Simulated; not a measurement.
## AlAs (F-43m): in-plane stress against strain, fitted and tested on a withheld row

System: AlAs (F-43m), 1 Al and 1 As in the cell. From the study “AlAs (F-43m): modes against biaxial strain in the (111) plane”.

Method: DFT LDA, scalar-relativistic, plane waves, PAW; PAW set soft_1. Settings shared by all rows: cutoff 420 eV. The PAW files were made for PBE; the program adapts parts of them to the functional of the run, but their partial waves stay those of PBE, an approximation that was not tested in this session. Only the zone centre was solved, so an instability at another wavevector cannot show here.

Stress is positive in compression; energies are extrapolated to zero smearing, and E0 is that at rest; the axis is the normal of the plane; the edges not held and the atoms are relaxed in each cell.

The table, with one value held back:

| strain (%) | in-plane stress (GPa) |
| --- | --- |
| -4 | 7.44 |
| -3 | 5.43 |
| -2 | ? |
| -1 | 1.71 |
| 0 | 0.00 |
| 1 | -1.60 |
| 2 | -3.10 |
| 3 | -4.49 |
| 4 | -5.78 |

Q: Choose a law, fit it, and give the withheld in-plane stress (strain = -2 %).

**Law.** Hooke's law makes the stress proportional to the strain at first, and higher-order elasticity bends the line, so a cubic is fitted; stress is positive in compression. In symbols, σ = c0 + c1 x + c2 x² + c3 x³, x in %, with in-plane stress in GPa.

**Fit.** Least squares on 8 rows gives c0 = 0.00237, c1 = -1.655, c2 = 0.05178 and c3 = 1.5641e-4.

| strain (%) | computed | fit | computed − fit |
| --- | --- | --- | --- |
| -4 | 7.44 | 7.441 | -0.001 |
| -3 | 5.43 | 5.429 | 0.001 |
| -1 | 1.71 | 1.709 | 0.001 |
| 0 | 0.00 | 0.002 | -0.002 |
| 1 | -1.60 | -1.601 | 0.001 |
| 2 | -3.10 | -3.099 | -0.001 |
| 3 | -4.49 | -4.492 | 0.002 |
| 4 | -5.78 | -5.779 | -0.001 |

The slope at zero strain gives a biaxial modulus of −100 c1 = 166 GPa in the (111) plane.

**Prediction.** At strain = -2 % the law predicts 3.518 GPa. The computed value is 3.52 GPa, within one unit of its last digit of the prediction. The row lies between fitted rows, so this is an interpolation. The miss is of the size of the rounding of the printed values.

Measured cost of this study's runs, whether or not they are used above (LDA, AlAs, 2 atoms, cutoff 420 eV), all on 4 threads of Intel Xeon at 2.50GHz (Skylake/Cascade Lake), shared host:

| run | k-mesh | runs | wall time |
| --- | --- | --- | --- |
| cell relaxation | 8×8×8 | 1 | 5.7 s |
| cell relaxation | 12×12×12 | 9 | 6.4 to 29 s each |
| DFPT phonons | 12×12×12 | 9 | 73 to 96 s each |

[Hosts, paths, dates, database ids (printed as entryN), source tags and the programs' standing remarks are cut or masked in the printed files.]
